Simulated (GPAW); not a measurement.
## Optical response of GaSb

Aim: the dielectric function of GaSb, and the optical constants that follow from it. The cell comes from an older database entry, whose edges can differ from later determinations, mostly by under a per cent.

Main program and level: GPAW 26.7.0; DFT, PBE, plane-wave PAW (GPAW data sets), scalar-relativistic, RPA, optical limit.

The database entry behind the starting cell differs from later determinations by our own check (about 0.4 % long), so it need not match the best structure at ambient conditions.

## Step 1: Set-up

The structure is cubic, space group F-43m (No. 216). Conventional cell: a = 6.118 Å, b = 6.118 Å, c = 6.118 Å, α = 90.00°, β = 90.00°, γ = 90.00°. Nearest to Sb lie 4 Ga at 2.65 Å. Nearest to Ga lie 4 Sb at 2.65 Å. Farther neighbours are not listed.

## Step 2: Ground state

First the ground state: is it a metal or has it a gap?

This step: DFT, PBE, plane-wave PAW (GPAW data sets), scalar-relativistic, ground state (GPAW 26.7.0).

The input, gs.py:

```python
from ase import Atoms
from ase.dft.bandgap import bandgap
from gpaw import GPAW, PW, FermiDirac

atoms = Atoms(['Sb', 'Ga'],
              cell=[[0.000000000000, 3.059000000000, 3.059000000000],
                    [3.059000000000, 0.000000000000, 3.059000000000],
                    [3.059000000000, 3.059000000000, 0.000000000000]],
              scaled_positions=[[0.750000000000, 0.750000000000, 0.750000000000],
                                [0.000000000000, 0.000000000000, 0.000000000000]],
              pbc=[True, True, True])
atoms.calc = GPAW(mode=PW(450), xc='PBE', kpts={'size': (6, 6, 6), 'gamma': True},
                  occupations=FermiDirac(0.05), maxiter=150, txt='gs.txt')
print('energy (eV)', atoms.get_potential_energy())
print('Fermi level (eV)', atoms.calc.get_fermi_level())
print('valence electrons', atoms.calc.get_number_of_electrons())
print('gap (eV)', bandgap(atoms.calc, output=None)[0])
print('direct gap (eV)', bandgap(atoms.calc, direct=True, output=None)[0])
atoms.calc.write('gs.gpw')
```

Command:

```bash
OMP_NUM_THREADS=1 python gs.py
```

Numbers of over 12 decimals in the logs are rounded to 6 here.

The log of the run:

```text
__  _  _
 | _ |_)|_||  |
 |__||  | ||/\| - 26.7.0

Versions:
  Python: 3.12.14
  ASE:    3.29.0
  Numpy:  2.5.5
  Scipy:  1.18.1
  Libxc:  7.0.0

Input parameters:
  mode=PW(ecut=450.000000),
  kpts=MonkhorstPack(size=(6, 6, 6), gamma=True),
  maxiter=150,
  occupations=Occupations(name='fermi-dirac', width=0.05, fixmagmom=False),
  xc=XC(name='PBE')

Diagonalizing LCAO Hamiltonian
Converting LCAO to pw mode

                     Sb

       Ga

Atoms  # Å, Bohr magnetons
|   | symbol |        x |        y |        z |    initial magnetic moments |
| 0 |     Sb | 4.588500 | 4.588500 | 4.588500 | ( 0.0000,  0.0000,  0.0000) |
| 1 |     Ga | 0.000000 | 0.000000 | 0.000000 | ( 0.0000,  0.0000,  0.0000) |

Unit cell  # Å
| periodic |        x |        y |        z |  lengths |    angles |
|      yes | 0.000000 | 3.059000 | 3.059000 | 4.326079 | 60.000000 |
|      yes | 3.059000 | 0.000000 | 3.059000 | 4.326079 | 60.000000 |
|      yes | 3.059000 | 3.059000 | 0.000000 | 4.326079 | 60.000000 |

Number of symmetries: 24
Symmetry operations  # r_c * U_cc + t_c -> r_c
|    | kind |            matrix            |
|  0 |  E   |  1, 0, 0,  0, 1, 0,  0, 0, 1 |
|  1 |  σ   |  1, 0, 0,  0, 0, 1,  0, 1, 0 |
|  2 |  σ   |  1, 0,-1,  0, 1,-1,  0, 0,-1 |
|  3 |  C3  |  1, 0,-1,  0, 0,-1,  0, 1,-1 |
|  4 |  C3  |  1,-1, 0,  0,-1, 1,  0,-1, 0 |
|  5 |  σ   |  1,-1, 0,  0,-1, 0,  0,-1, 1 |
|  6 |  σ   |  0, 1, 0,  1, 0, 0,  0, 0, 1 |
|  7 |  C3  |  0, 1, 0,  0, 0, 1,  1, 0, 0 |
|  8 |  C2  |  0, 1,-1,  1, 0,-1,  0, 0,-1 |
|  9 |  S4  |  0, 1,-1,  0, 0,-1,  1, 0,-1 |
| 10 |  C3  |  0, 0, 1,  1, 0, 0,  0, 1, 0 |
| 11 |  σ   |  0, 0, 1,  0, 1, 0,  1, 0, 0 |
| 12 |  S4  |  0, 0,-1,  1, 0,-1,  0, 1,-1 |
| 13 |  C3  |  0, 0,-1,  0, 1,-1,  1, 0,-1 |
| 14 |  S4  |  0,-1, 1,  1,-1, 0,  0,-1, 0 |
| 15 |  C2  |  0,-1, 1,  0,-1, 0,  1,-1, 0 |
| 16 |  C3  |  0,-1, 0,  1,-1, 0,  0,-1, 1 |
| 17 |  S4  |  0,-1, 0,  0,-1, 1,  1,-1, 0 |
| 18 |  S4  | -1, 1, 0, -1, 0, 1, -1, 0, 0 |
| 19 |  C3  | -1, 1, 0, -1, 0, 0, -1, 0, 1 |
| 20 |  C3  | -1, 0, 1, -1, 1, 0, -1, 0, 0 |
| 21 |  S4  | -1, 0, 1, -1, 0, 0, -1, 1, 0 |
| 22 |  σ   | -1, 0, 0, -1, 1, 0, -1, 0, 1 |
| 23 |  C2  | -1, 0, 0, -1, 0, 1, -1, 1, 0 |

BZ-sampling:
  Number of BZ points: 216
  Number of IBZ points: 16

  Monkhorst-Pack size: [6, 6, 6]
  Monkhorst-Pack shift: [0.083333, 0.083333, 0.083333]

K-points  # in reciprocal-cell coordinates
|     |                                coordinates |     weight |
|   0 | (  0.00000000,   0.00000000,   0.00000000) | 0.00462963 |
|   1 | (  0.16666667,   0.16666667,   0.00000000) | 0.02777778 |
|   2 | (  0.16666667,   0.16666667,   0.16666667) | 0.03703704 |
|   3 | (  0.33333333,   0.16666667,   0.16666667) | 0.05555556 |
|   4 | (  0.33333333,   0.33333333,  -0.33333333) | 0.05555556 |
|   5 | (  0.33333333,   0.33333333,   0.00000000) | 0.02777778 |
|   6 | (  0.33333333,   0.33333333,   0.16666667) | 0.11111111 |
|   7 | (  0.33333333,   0.33333333,   0.33333333) | 0.03703704 |
|   8 | (  0.50000000,   0.33333333,  -0.33333333) | 0.11111111 |
|   9 | (  0.50000000,   0.33333333,  -0.16666667) | 0.05555556 |
| ... |                                            |            |
|  15 | (  0.50000000,   0.50000000,   0.50000000) | 0.01851852 |

Plane wave coefficients: 1258
Cutoff: 450.000000 eV

Spin-components: 1 (collinear spins)
Bands:           13
Projectors:      11
Spin-degeneracy: 2
Datatype:        complex128

Parallelization:
  kpt:    1
  domain: 1
  band:   1

Density:
  Valence electrons: 18.0
  Components: 1
  Grid points: [24 24 24]
  Charge: 0.0  # |e|

Potential:
  Grid points: [24 24 24]

species:
  Sb:
    name:    Antimony
    id:
    Z:       51.0
    valence: 15
    core:    36
    charge:  0.0  # [|e|]
    compensation charges:
      type: gauss
      rc: 0.36  # [Å]
      lmax: 2
    cutoffs:
      filter: 2.23  # [Å]
      core: 2.23  # [Å]
    projectors
    | kind |    occ | energy [eV] | rcut [Å] |
    |   5s |  2.000 |     -12.815 |    1.154 |
    |   5p |  3.000 |      -4.830 |    1.233 |
    |   4d | 10.000 |     -33.514 |    1.196 |
    |    s |        |      14.396 |    1.154 |
    |    p |        |      22.381 |    1.233 |
    |    d |        |      -6.303 |    1.196 |

    Using partial waves for Sb as LCAO basis

  Ga:
    name:    Gallium
    id:
    Z:       31.0
    valence: 3
    core:    28
    charge:  0.0  # [|e|]
    compensation charges:
      type: gauss
      rc: 0.37  # [Å]
      lmax: 2
    cutoffs:
      filter: 2.06  # [Å]
      core: 4.17  # [Å]
    projectors
    | kind |    occ | energy [eV] | rcut [Å] |
    |   4s |  2.000 |      -8.945 |    1.164 |
    |   4p |  1.000 |      -2.580 |    1.164 |
    |    s |        |      18.266 |    1.164 |
    |    p |        |      24.631 |    1.164 |
    |    d |        |       0.000 |    1.164 |

    Using partial waves for Ga as LCAO basis

Reference energy: -229166.229777  # eV

eigensolver:
  PPCG
  Converge bands: occupied
  niter=2

density mixing:
  MSR1-Mixer
  Pratt-step length: 0.05
  Maximum mixing coefficient: 0.75
  Old densities: 10
  SVD Regularization: 0.005
  Good broyden scale: 1.0
  Trust region scale: 1.0
  Backstep threshold: 4.0
  History deletion threshold: 6.0
  Fourier metric: weight=20.0, sigma=0.015

occupation numbers:
  Fermi-Dirac:
    width: 0.0500  # eV

poisson solver:
  ecut: 3600.000000  # eV

xc functional:
  name: PBE with 2 nearest neighbor stencil

convergence criteria:
- Maximum [total energy] change in last 3 cyles: 0.0005 eV / valence electron
- Maximum integral of absolute [dens]ity change: 0.0001 electrons / valence electron
- Maximum integral of absolute [eigenst]ate change: 4e-08 eV^2 / valence electron
maximum number of iterations: 150

SCF iterations
|iter     |      energy | eigst |  dens |
|iter:   1||   -7.591649 | +0.25 |       |
|iter:   2||   -7.595449 | -2.07 | -1.28 |
|iter:   3||   -7.575909 | -2.48 | -1.31 |
|iter:   4||   -7.578590 | -3.10 | -1.85 |
|iter:   5||   -7.579212c| -3.97 | -2.54 |
|iter:   6||   -7.579274c| -4.98 | -3.09 |
|iter:   7||   -7.579274c| -6.17 | -4.09c|
|iter:   8||   -7.579275c| -6.99 | -4.50c|
|iter:   9||   -7.579275c| -8.22c| -5.14c|

Converged in 9 steps
SCF loop duration: 2.541 s (0.282 s/step)
Energy contributions relative to reference atoms: (reference = -229166.229777)

Energy contributions:
  Kinetic:          13.156091
  Coulomb:         -11.548178
  Zero:              0.211370
  External:          0.000000
  Xc:               -9.398084
  Entropy:          -0.000946
  Spinorbit:         0.000000
  ----------------------------
  Free energy:      -7.579748
  Extrapolated:     -7.579275

dipole moment: (-11.037034, -11.037034, -11.037034)  # |e|*Ang

Fermi level: 4.971
Eigenvalues  # (at kpt = [0.000, 0.000, 0.000])
| band index |      eig [eV] | occ [0-2] |
|          0 |       -23.849 |     2.000 |
|          1 |       -23.849 |     2.000 |
|          2 |       -23.849 |     2.000 |
|          3 |       -23.833 |     2.000 |
|          4 |       -23.833 |     2.000 |
|          5 |        -6.556 |     2.000 |
|          6 |         4.887 |     1.683 |
|          7 |         4.887 |     1.683 |
|          8 |         4.887 |     1.683 |
|          9 |         4.976 |     0.948 |
|         10 |         7.701 |     0.000 |
|         11 |         7.701 |     0.000 |
|         12 |         7.701 |     0.000 |

Gap: 0.089 eV
Transition (v -> c):
  (s=0, k=0, n=8, [0.00, 0.00, 0.00]) -> (s=0, k=0, n=9, [0.00, 0.00, 0.00])
No difference between direct/indirect transitions

--- standard output ---
energy (eV) -7.579275
Fermi level (eV) 4.970558
valence electrons 18.0
gap (eV) 0.088631
direct gap (eV) 0.088631
```

Wall time 4.1 s (1 thread of AMD EPYC 9R45, shared host); peak memory 0.15 GiB.

This step gave:

- energy: -7.579 eV
- Fermi energy: 4.971 eV
- electrons: 18

The gap, 0.09 eV, is so small that the occupations stay smeared, and the carriers that the smearing makes get a Drude term.

## Step 3: Bands for the response

The response needs many more empty bands than the density does.

This step: DFT, PBE, plane-wave PAW (GPAW data sets), scalar-relativistic, bands at fixed density (GPAW 26.7.0).

The input, nscf.py:

```python
from ase.dft.bandgap import bandgap
from gpaw import GPAW, FermiDirac

calc = GPAW('gs.gpw').fixed_density(kpts={'size': (12, 12, 12), 'gamma': True}, nbands=44, convergence={'bands': 38},
                                    occupations=FermiDirac(0.05), txt='nscf.txt')
print('gap (eV)', bandgap(calc, output=None)[0])
print('direct gap (eV)', bandgap(calc, direct=True, output=None)[0])
print('top band over the Fermi level (eV)', min(calc.get_eigenvalues(kpt=k)[37] for k in range(len(calc.get_ibz_k_points()))) - calc.get_fermi_level())
calc.write('full.gpw', mode='all')
```

Command:

```bash
OMP_NUM_THREADS=1 python nscf.py
```

The log of the run:

```text
Diagonalizing LCAO Hamiltonian
Converting LCAO to pw mode
convergence criteria:
- Maximum integral of absolute [eigenst]ate change: 4e-08 eV^2 / valence electron
maximum number of iterations: 150

SCF iterations
|iter     |      energy | eigst |  dens |
|iter:   1||             | +3.64 |       |
|iter:   2||             | +2.27 |       |
|iter:   3||             | +1.37 |       |
|iter:   4||             | +0.57 |       |
|iter:   5||             | -0.12 |       |
|iter:   6||             | -0.84 |       |
|iter:   7||             | -1.53 |       |
|iter:   8||             | -2.27 |       |
|iter:   9||             | -3.01 |       |
|iter:  10||             | -3.76 |       |
|iter:  11||             | -4.53 |       |
|iter:  12||             | -5.28 |       |
|iter:  13||             | -5.98 |       |
|iter:  14||             | -6.63 |       |
|iter:  15||             | -7.20 |       |
|iter:  16||             | -7.64c|       |
SCF steps: 16
  __  _  _
 | _ |_)|_||  |
 |__||  | ||/\| - 26.7.0

Versions:
  Python: 3.12.14
  ASE:    3.29.0
  Numpy:  2.5.5
  Scipy:  1.18.1
  Libxc:  7.0.0

Input parameters:
  mode=PW(ecut=450.000000),
  convergence={'bands': 38},
  gpts=array([24, 24, 24]),
  kpts=MonkhorstPack(size=(12, 12, 12), gamma=True),
  maxiter=150,
  nbands=44,
  occupations=Occupations(name='fermi-dirac', width=0.05, fixmagmom=False),
  parallel={},
  xc=XC(name='PBE')

--- standard output ---
gap (eV) 0.088631
direct gap (eV) 0.088631
top band over the Fermi level (eV) 28.272496
```

Elapsed: 53 s, on 1 thread; peak memory 0.23 GiB.

[end of part 1 of 2]

[Machine, clock and banner lines and Python warnings are left out of the logs.]

[Logs are printed without paths, hosts, clocks, repeated set-up lines and the standing remarks that a program may print on its own settings, such as how far it seeks lower states.]

[Hosts, paths, dates, database ids (printed as entryN), source tags and the programs' standing remarks are cut or masked in the printed files.]
